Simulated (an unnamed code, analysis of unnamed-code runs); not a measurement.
## V_Si-P_Si in Si (Fd-3m): charge-transition levels and formation energies

Charge states of V_Si-P_Si in Si (Fd-3m), set against the band edges. Model: a cell of 216 host atoms with 1 site emptied and 1 P put on a site of the host.

Method: place-levels on r2SCAN runs: charge-transition levels and formation energies with image-charge correction and potential alignment at the atomic sites, in the unnamed code.

The experiments to compare with:

“Enhanced near-infrared absorber: two-step fabricated structured black silicon and its device application” (2018, pmc:6179974) reports for Si, diamond cubic, by absorptance spectroscopy with Tauc analysis (unstructured n-type silicon wafer, reference for black silicon, 300 K): band gap (indirect optical gap from Tauc plot of Kubelka-Munk function) 1.12 eV [Extrapolated Tauc tangent of Kubelka-Munk function at room temperature; phonon-assisted …].

## 1. The starting structure

The cell holds 215 atoms: 214 Si and 1 P. Its edges and angles: a = 16.333 Å, b = 16.333 Å, c = 16.333 Å, α = 90.0°, β = 90.0°, γ = 90.0°. It derives from Si (space group Fd-3m). Nearest the centre at fractional (0.375, 0.375, 0.375): P105 at 1.18 Å, Si16 at 2.97 Å, Si78 at 2.97 Å, Si31 at 2.97 Å, Si106 at 2.97 Å, Si108 at 2.97 Å, Si107 at 2.97 Å, Si35 at 4.03 Å.

The host's dielectric constants go in as inputs: 13.32 for the electrons alone, 13.32 with the ions, computed on the host (DFPT, PBEsol, on the r2SCAN cell), and a cell off the functional's own equilibrium shifts the ionic part.

The cell's shortest repeat is 16.3 Å.

## 2. Charge states

A transition level is the Fermi level at which two charge states cost the same, so each charge needs its own total energy, at its own relaxed structure.

Random displacements of about 0.05 Å break the site symmetry at the start, so that the relaxation can reach a distorted minimum if there is one. Forces are taken at the zone centre alone. The cell holds 1 electron more than the neutral one, with a uniform background that keeps it neutral on the whole.

The sampling was tested on the host first: at the k-points planned (1x1x1 Gamma-centred) its energy lies 0.013 eV an atom from the dense-mesh value, under the bound of 0.02 eV set for this test; that bounds the host's error, not the defect's.

One of the inputs; charge, spin and start change from state to state.

qm1.relax_smeared/input.yaml

```yaml
crystal:
  lattice:
    - [16.33273869, 0.0, 0.0]
    - [0.0, 16.33273869, 0.0]
    - [0.0, 0.0, 16.33273869]
  atoms:
    - { symbol: Si, position: [0.0, 0.0, 0.0] }
    - { symbol: Si, position: [0.0, 0.16666667, 0.16666667] }
[... 13 atom lines left out ...]
    - { symbol: Si, position: [0.25, 0.25, 0.41666667] }
[... 14 atom lines left out ...]
    - { symbol: Si, position: [0.25, 0.41666667, 0.25] }
[... 3 atom lines left out ...]
    - { symbol: Si, position: [0.16666667, 0.33333333, 0.5] }
    - { symbol: Si, position: [0.16666667, 0.5, 0.33333333] }
[... 2 atom lines left out ...]
    - { symbol: Si, position: [0.25, 0.41666667, 0.58333333] }
    - { symbol: Si, position: [0.25, 0.58333333, 0.41666667] }
[... 33 atom lines left out ...]
    - { symbol: Si, position: [0.33333333, 0.16666667, 0.16666667] }
[... 3 atom lines left out ...]
    - { symbol: Si, position: [0.41666667, 0.25, 0.25] }
[... 3 atom lines left out ...]
    - { symbol: Si, position: [0.33333333, 0.16666667, 0.5] }
[... 1 atom line left out ...]
    - { symbol: Si, position: [0.5, 0.16666667, 0.33333333] }
[... 1 atom line left out ...]
    - { symbol: Si, position: [0.41666667, 0.25, 0.58333333] }
[... 1 atom line left out ...]
    - { symbol: Si, position: [0.58333333, 0.25, 0.41666667] }
[... 9 atom lines left out ...]
    - { symbol: Si, position: [0.33333333, 0.5, 0.16666667] }
    - { symbol: Si, position: [0.5, 0.33333333, 0.16666667] }
[... 2 atom lines left out ...]
    - { symbol: Si, position: [0.41666667, 0.58333333, 0.25] }
    - { symbol: Si, position: [0.58333333, 0.41666667, 0.25] }
[... 1 atom line left out ...]
    - { symbol: P, position: [0.33333333, 0.33333333, 0.33333333] }
    - { symbol: Si, position: [0.33333333, 0.5, 0.5] }
    - { symbol: Si, position: [0.5, 0.33333333, 0.5] }
    - { symbol: Si, position: [0.5, 0.5, 0.33333333] }
[... 106 atom lines left out ...]
    - { symbol: Si, position: [0.91666667, 0.91666667, 0.75] }
  host:
    repeats: [3, 3, 3]
    atoms:
      - { symbol: Si, position: [0.0, 0.0, 0.0] }
      - { symbol: Si, position: [0.0, 0.5, 0.5] }
      # ... 6 more atoms of the perfect host
total_charge: -1
basis:
  ecutwfc: 500
  xc_grid: 2
hamiltonian:
  xc: r2scan
kpoints:
  mp_grid: { grid: [1, 1, 1] }
scf:
  occupations: { method: fermi_dirac, width: 0.01 }
  max_iter: 80
output:
  forces: true
  charged_corrections:
    epsilon: 13.32
    static_epsilon: 13.32
    defect_position: [0.375, 0.375, 0.375]
relax:
  f_tol: 0.01
  max_steps: 80
  random_displacement: { amplitude: 0.05, seed: 9505 }
checkpoint:
  write: "../qm1.relax_smeared.run"
  compress: false
  write_wavefunctions: true
  write_every: 100000
```

On the command line:

```bash
dft run input.yaml --threads 12 --pin off --max-ram 56524MiB --backend cuda --events-out ev --progress --plain --runs-dir out
```

The run of this state that the levels use, under r2SCAN:

qm1.point/input.yaml

```yaml
crystal:
  checkpoint: "../qm1.relax_smeared.run"
  host: checkpoint
total_charge: -1
basis:
  ecutwfc: 500
  xc_grid: 2
hamiltonian:
  xc: r2scan
kpoints:
  mp_grid: { grid: [1, 1, 1] }
scf:
  occupations: { method: fermi_dirac, width: 0.01 }
  max_iter: 80
output:
  forces: true
  eigenvalues: true
  charged_corrections:
    epsilon: 13.32
    static_epsilon: 13.32
    defect_position: [0.375, 0.375, 0.375]
  eigenstates: { localisation: true }
  populations: true
  band_densities: [{ bands: [v1, v1] }, { bands: [c1, c1] }]
  write_density: true
  write_potential: true
  volumetric_format: npy
checkpoint:
  read: "../qm1.relax_smeared.run"
  write: "../qm1.point.run"
  compress: false
  write_wavefunctions: false
  write_every: 100000
```

Relaxations under r2SCAN at the zone centre alone; times on 1 × NVIDIA GB200 with 12 threads of Arm Neoverse V2, shared host:

```tsv
charge	moment (μB)	occupations	outcome	steps	largest displacement against the far atoms (Å)	time
0	1	fermi-dirac	converged	7	0.44	46 s
−1	0	fermi-dirac	converged	6	0.75	21 s
−1	2	fermi-dirac	converged	4	0.24	25 s
```

Single points under r2SCAN at the zone centre alone; times on 1 × NVIDIA GB200 with 12 threads of Arm Neoverse V2, shared host:

```tsv
charge	moment (μB)	occupations	outcome	time
0	1	fermi-dirac	converged	24 s
−1	0	fermi-dirac	converged	6.9 s
−1	2	fermi-dirac	converged	27 s
```

Distances (Å) from the ideal centre to the nearest atoms after relaxation with r2SCAN:

```tsv
charge	moment (μB)	1.	2.	3.	4.	5.	6.
−1	0	P 1.18	Si 2.44	Si 2.77	Si 2.77	Si 2.93	Si 2.93
−1	2	P 1.15	Si 2.79	Si 2.79	Si 2.80	Si 2.92	Si 2.92
0	1	P 1.16	Si 2.72	Si 2.72	Si 2.92	Si 2.93	Si 2.94
```

## 3. Levels against the band edges, r2SCAN

A charged cell interacts with its images and the background, and its potential has another zero than the host's. place-levels removes the first by a point-charge model, screened by the static dielectric constant since the ions have relaxed around the charge, and the second by comparing potentials at atoms far from the defect.

The host is a run of the defect-free crystal in the same cutoffs, grids and k-points, so that basis and sampling errors cancel in part in the differences. The host is run in a cell of 8 atoms on a matching mesh. Its band edges are searched through the zone by a band path, so the gap is smaller than, or equal to, that on the mesh. Chemical potentials are energies per atom of Si (diamond) and P (black phosphorus), run with the same functional and cutoff.

levels.point.yaml

```yaml
host:
  run: host.point.run
states: [q0_M1.point.run, qm1.point.run, qm1_M2.point.run]
geometry_from:
  q0_M1.point.run: q0_M1.relax_smeared.run
  qm1.point.run: qm1.relax_smeared.run
  qm1_M2.point.run: qm1_M2.relax_smeared.run
chemical_potentials:
  Si:
    energy: -639.066011
    dataset: "<sha256 of the dataset>"
  P:
    energy: -759.163824
    dataset: <sha256 of the dataset>
epsilon: 13.32
static_epsilon: 13.32
vertical:
  - { from: qm1.point.run, to: qm1.point_neutral.run }
  - { from: qm1_M2.point.run, to: qm1_M2.point_neutral.run }
```

On the command line:

```bash
dft place-levels levels.point.yaml -- --threads 12 --pin off --max-ram 56524MiB --backend cuda --max-vram 157GiB
```

Numbers of over 12 decimals in the logs are rounded to 6 here.

Log:

```text
[... repeated set-up lines and file paths are left out, and long positions are rounded to six places ...]
(0/-1) 0.672 eV above the valence edge, 0.095 eV under the conduction edge
formation energy of charge 0: +2.679 eV with the Fermi level at the valence edge
formation energy of charge -1: +3.351 eV with the Fermi level at the valence edge
vertical -1 to 0: no energy, since no alignment is typed
  the change from vertical[0].from (qm1.point.run) to vertical[0].to (qm1.point_neutral.run): by its potential at epsilon 13.32 it stands at 0.458 0.461 0.444, with an rms radius of about 5.3 Å (3.0 3.0 3.0 Å across the planes of the cell's vectors); [...]
vertical -1 to 0: no energy, since no alignment is typed
  the change from vertical[1].from (qm1_M2.point.run) to vertical[1].to (qm1_M2.point_neutral.run): by its spins about the atoms it stands at 0.502 0.504 0.340, with an rms radius of about 4.2 Å (2.3 2.3 2.6 Å across the planes of the cell's vectors); [...]
  edges by r2scan, gap 0.767 eV; the host is sampled to repeats of 16.33 Å
  the defect's cells are sampled to repeats of 16.33 Å, like sampling
  charge 0: +0.000 eV for its dipole among its images, +0.001 omitted
  charge -1: -137507.0625 eV with its correction of +0.151 eV, at epsilon 13.32, aligned at sites: -0.0521 eV, mean over 100 atomic sites at or beyond 8.17 Å from the defect at [0.3750, 0.3750, 0.3750], with -0.000266 for the charge's moments and without [...]
  charge -1: states[1] (qm1.point.run) stands 0.018 eV higher, with a moment of 0.00 μB against 2.00
  of states[0] (q0_M1.point.run): its only k-point is the zone centre, where a defect's energies can be off by tenths of an eV or more: see "From the zone centre to a mesh" in the quickstart; [...]
  of states[2] (qm1_M2.point.run): its only k-point is the zone centre, where a defect's energies can be off by tenths of an eV or more: see "From the zone centre to a mesh" in the quickstart; stability_check_not_made
  of states[1] (qm1.point.run): it parts from the run at its places by a charge that spreads by about 3 Å along one vector (2.8 Å or more is wide), by its potential at epsilon 13.32, taken for that of held ions (one typed too small widens it), where the cell [...]
  of vertical[0].from (qm1.point.run): its only k-point is the zone centre, where a defect's energies can be off by tenths of an eV or more: see "From the zone centre to a mesh" in the quickstart; [...]
  of vertical[0].to (qm1.point_neutral.run): its only k-point is the zone centre, where a defect's energies can be off by tenths of an eV or more: see "From the zone centre to a mesh" in the quickstart; [...]
  of vertical[1].from (qm1_M2.point.run): its only k-point is the zone centre, where a defect's energies can be off by tenths of an eV or more: see "From the zone centre to a mesh" in the quickstart; stability_check_not_made
  of vertical[1].to (qm1_M2.point_neutral.run): its only k-point is the zone centre, where a defect's energies can be off by tenths of an eV or more: see "From the zone centre to a mesh" in the quickstart; [...]
```

Run time: 0.95 s. Hardware: 12 threads of Arm Neoverse V2, shared host.

Levels between the charges placed, in eV above the valence top:

```tsv
	gap (eV)	(0/−1)
r2SCAN	0.77	0.67
```

Corrections by state:

```tsv
charge	moment (μB)	image terms and alignment (eV)	band filling (eV)	ε used	over the lowest of its charge, as the program ranks them, band filling apart (eV)
0	1.0	0.000	-	-	0.000
−1	2.0	0.151	-	13.32	0.000
−1	0.0	0.151	-	13.32	0.018
```

The charged structures listed were also run neutral, and place-levels reads from each pair, by the potential or the spins, how wide the charge is by which they differ; that can be the carrier of either run.

```tsv
charge	rms radius (Å)	spread where it is widest against the cell (Å)	wide from (Å)	reading
−1	4.2	2.55	2.83	narrow
```

The neutral runs of these pairs need not share the spin of the lowest neutral state, and very wide values only mean spread over the cell.

From the program's caveats on the states, each cut to its opening words:

- charge 0 (1 μB), −1 (2 μB), −1: its only k-point is the zone centre, where a defect's energies can be off by tenths of an eV or more
- charge 0 (1 μB): its displacements don't fall off away from the defect: farther atoms stand 0.014 Å off the host's places
- charge 0 (1 μB), −1 (2 μB): flagged: stability check not made
- charge −1: it parts from the run at its places by a charge that spreads by about 3 Å along one vector (2.8 Å or more is wide), by its potential at epsilon 13.32, taken [...]
- charge −1: its displacements don't fall off away from the defect: farther atoms stand 0.017 Å off the host's places

Formation energies (eV), elemental references (Δμ(Si) = 0.00 eV, Δμ(P) = 0.00 eV):

```tsv
charge	Fermi level at the valence top	at the conduction bottom
0	2.68	2.68
−1	3.35	2.58
```

## 4. Outcome

* gap of the host: 0.77 eV (r2SCAN)
* level (0/minus 1): 0.67 eV above the valence top
* lowest of the charges placed, just above the valence top (0.02 eV): 0
* lowest of the charges placed, just below the conduction bottom (0.02 eV): −1
* lowest formation energy at mid-gap of the charges run, elemental references: 2.68 eV

What this shows: Of the charges placed (−1 and 0), the lowest changes at 0.67 eV (0/−1) above the valence top, in a gap of 0.77 eV. (0/−1) lies nearer to a band edge than the share of the finite-size correction in it (0.15 eV), and that correction holds for a localised charge alone. (0/−1) lies 0.09 eV from a band edge, less than the doubt on such levels. Charges above 0 and below −1 were not placed, so these runs say nothing of levels that involve them. States placed: 0 at 1 μB; −1 at 2 μB and 0 μB. Other spin states or structures, where not listed, weren't placed. P is taken at its element; compounds, which aren't counted here, bound the chemical potentials and would shift these formation energies. Limits: r2SCAN makes the gap too small and tends to spread out bound carriers.

Computed beside measured:

| quantity | measured | r2SCAN |
| --- | --- | --- |
| band gap (least gap of the host) (eV) | 1.12 | 0.77 (-0.35 eV) |

Measured values from pmc:6179974 (2018).

How well it matches: The band gap is off by -0.35 eV: fair agreement. Local and semilocal functionals usually give gaps below the measured ones. An optical gap can lie under the band gap by the exciton's binding. Zero-point and thermal motion shift the measured gap.

[Logs are printed without paths, hosts, clocks, repeated set-up lines and the standing remarks that a program may print on its own settings, such as how far it seeks lower states.]

[Hosts, paths, dates, database ids (printed as entryN), source tags and the programs' standing remarks are cut or masked in the printed files.]

[Where a table of states has a column of steps, it counts the stored structures, which are thinned; the runs took as many ionic steps or more.]

[A defect's name tells the site on which it was built; relaxed atoms can leave that site.]

[For some hosts the program warned that the k-mesh of the response run may be too coarse for force constants and the static dielectric constant; such warnings are not shown here.]
